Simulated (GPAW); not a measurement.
# LiTaO3 (R3c): G0W0 on several meshes in GPAW

Wanted: mesh dependence and cost of G0W0 for LiTaO3 (R3c).

Calculated with GPAW 26.7.0; LDA and many-body steps on it, plane waves.

Report form: the programs' logs are mostly left out.

## 1. The starting structure

It takes space group R3c (No. 161, trigonal). Conventional cell: a = 5.154 Å, b = 5.154 Å, c = 13.783 Å, α = 90.00°, β = 90.00°, γ = 120.00°. Nearest to Li lie 6 O at 2.04 to 2.31 Å. Nearest to Ta lie 6 O at 1.91 to 2.07 Å. Nearest to O lie 2 Ta at 1.91 to 2.07 Å and 2 Li at 2.04 to 2.31 Å. Farther neighbours and most contacts between anions are not listed.

Structure file:

```xyz
10
Lattice="2.5770 1.4878 4.5943 -2.5770 1.4878 4.5943 0.0000 -2.9757 4.5943" Properties=species:S:1:pos:R:3 pbc="T T T"
Li    0.0000    0.0000    3.8703
Li    0.0000    0.0000   10.7618
Ta    0.0000    0.0000    0.0124
Ta    0.0000    0.0000    6.9039
O    -0.6299   -1.4430    5.5564
O     1.5647    0.1760    5.5564
O    -0.9348    1.2670    5.5564
O    -1.6422   -0.2208    7.8536
O     0.6299    1.5326    7.8536
O     1.0123   -1.3118    7.8536
```

The cell and positions come from the Crystallography Open Database and are kept as given unless a step says otherwise. Spin-orbit coupling is left out unless a step names it.

## 2. Empty states on the mesh, 4×4×4 mesh, 249 bands

This step: GPAW 26.7.0; DFT, LDA, plane waves, PAW.

The sums over transitions need many empty states on a uniform mesh; this step solves for them.

The input, run.py:

```python
import json
import numpy as np
from gpaw.mpi import world
from gpaw import GPAW

calc = GPAW('gs.gpw').fixed_density(kpts={'size': (4, 4, 4), 'gamma': True},
    nbands=290,
    convergence={'bands': 249},
    txt='nscf.txt')
calc.write('full.gpw', mode='all')
res = {}
kpts = calc.get_ibz_k_points()
res['kpts'] = kpts
res['eigenvalues'] = [calc.get_eigenvalues(kpt=k) for k in range(len(kpts))]
res['n_electrons'] = calc.get_number_of_electrons()

if world.rank == 0:
    with open('result.json', 'w') as f:
        json.dump(res, f, default=lambda x: x.tolist())
```

The run is started by

```
mpirun -n 8 gpaw python run.py
```

Run time: 2.2 min. Hardware: 8 MPI ranks of Intel Xeon at 2.50GHz (Skylake/Cascade Lake), shared host; peak memory 2.6 GiB.

This step gave:

| Property | Result |
| --- | --- |
| gap | 3.771 eV |
| k of the valence top | 0, 0, 0 |
| k of the conduction bottom | 0, 0, 0 |
| least direct gap | 3.771 eV |
| k points computed | 14 |
| lowest point of the top converged band, above the valence top | 86.9525 eV |

On this mesh the gap is 3.771 eV.

## 3. 4×4×4

G0W0 replaces the xc potential by the self-energy, built once from these orbitals. Only a window of levels is corrected, while the sums run over the empty bands that the input names.

This step: G0W0 on LDA, plane waves, PAW.

The input, run.py:

```python
import json
import numpy as np
from gpaw.mpi import world
from gpaw.response.g0w0 import G0W0

gw = G0W0('full.gpw',
    filename='gw',
    kpts=[0],
    bands=(30, 34),
    ecut=60,
    nbands=111,
    integrate_gamma='WS',
    ppa=True)
gw.calculate()
res = {mode: {k: v for k, v in r.items() if k != 'sigma_eskwn'}
       for mode, r in gw.all_results.items()}

if world.rank == 0:
    with open('result.json', 'w') as f:
        json.dump(res, f, default=lambda x: x.tolist())
```

The run is started by

```
mpirun -n 8 gpaw python run.py
```

Wall time 4.4 min (8 MPI ranks); peak memory 3.8 GiB.

This step gave:

```yaml
g0w0_gap_on_the_points_computed: 5.783 eV
least_direct_g0w0_gap_on_the_computed_points: 5.783 eV
z_at_the_valence_top: 0.7839
z_at_the_conduction_bottom: 0.8309
starting_gap_on_the_mesh: 3.771 eV
k_of_the_valence_top: 0, 0, 0
k_of_the_conduction_bottom: 0, 0, 0
```

The gap on the mesh goes from 3.77 eV to 5.78 eV, a correction of +2.01 eV.

## 4. Empty states on the mesh, 2×2×2 mesh, 121 bands

This step: DFT, LDA, plane waves, PAW.

The input, run.py:

```python
import json
import numpy as np
from gpaw.mpi import world
from gpaw import GPAW

calc = GPAW('gs.gpw').fixed_density(kpts={'size': (2, 2, 2), 'gamma': True},
    nbands=141,
    convergence={'bands': 121},
    txt='nscf.txt')
calc.write('full.gpw', mode='all')
res = {}
kpts = calc.get_ibz_k_points()
res['kpts'] = kpts
res['eigenvalues'] = [calc.get_eigenvalues(kpt=k) for k in range(len(kpts))]
res['n_electrons'] = calc.get_number_of_electrons()

if world.rank == 0:
    with open('result.json', 'w') as f:
        json.dump(res, f, default=lambda x: x.tolist())
```

The run is started by

```
mpirun -n 8 gpaw python run.py
```

It took 24 s on 8 MPI ranks; peak memory 1.8 GiB; 3.1 min of CPU time.

This step gave:

* gap: 3.771 eV
* k of the valence top: 0, 0, 0
* k of the conduction bottom: 0, 0, 0
* least direct gap: 3.771 eV
* k points computed: 4
* lowest point of the top converged band, above the valence top: 46.02 eV

On this mesh the gap is 3.771 eV.

## 5. 2×2×2

This step: G0W0 on LDA, plane waves, PAW.

The input, run.py:

```python
import json
import numpy as np
from gpaw.mpi import world
from gpaw.response.g0w0 import G0W0

gw = G0W0('full.gpw',
    filename='gw',
    kpts=[0],
    bands=(30, 34),
    ecut=60,
    nbands=111,
    integrate_gamma='WS',
    ppa=True)
gw.calculate()
res = {mode: {k: v for k, v in r.items() if k != 'sigma_eskwn'}
       for mode, r in gw.all_results.items()}

if world.rank == 0:
    with open('result.json', 'w') as f:
        json.dump(res, f, default=lambda x: x.tolist())
```

The run is started by

```
mpirun -n 8 gpaw python run.py
```

The job ended after 26 s (8 MPI ranks; peak memory 2.7 GiB).

This step gave:

* G0W0 gap on the points computed: 5.844 eV
* least direct G0W0 gap on the computed points: 5.844 eV
* Z at the valence top: 0.7840
* Z at the conduction bottom: 0.8288
* starting gap on the mesh: 3.771 eV
* k of the valence top: 0, 0, 0
* k of the conduction bottom: 0, 0, 0

Against G0W0 in GPAW (4×4×4 mesh, 111 bands, screening to 60 eV, Godby-Needs plasmon pole), the gap moves by +0.061 eV.

## 6. The runs together

Times are wall times on 8 MPI ranks of Intel Xeon at 2.50GHz (Skylake/Cascade Lake), shared host, good to a factor of about two.

```csv
run,mesh,bands,screening cutoff (eV),DFT gap (eV),gap on the mesh (eV),direct (eV),time
4×4×4,4×4×4,111,60,3.771,5.783,5.783,4.4 min
2×2×2,2×2×2,111,60,3.771,5.844,5.844,26 s
```

## 7. Outcome

* 4×4×4: 5.783 eV
* 2×2×2: 5.844 eV
* known limits: not at the basis limit; no spin-orbit coupling; coarse k mesh

What this shows: 2×2×2: +0.061 eV against 4×4×4. Bands and cutoff are finite, so the gap is not at the basis limit. The miss can reach some tenths of an eV and take either sign; the mesh is an error of its own. These stock PAW sets were not made for GW; the filled d or f shell of Ta lies in the frozen core, which bears on start and correction. In the G0W0 runs levels were corrected at 1 k point alone, so a gap called «on the mesh» is the least over those, and an edge elsewhere would be missed. The many-body steps are scalar-relativistic: spin-orbit coupling is not in them.

[Paths, hosts, dates, memory and timing lines, banners, echoed tables and standing remarks are left out of the program output.]

[Logs are printed without paths, hosts, clocks, repeated set-up lines and the standing remarks that a program may print on its own settings, such as how far it seeks lower states.]

[Runs of the session that timed out or met a known fault of the program may be left out.]

[Hosts, paths, dates, database ids (printed as entryN), source tags and the programs' standing remarks are cut or masked in the printed files.]
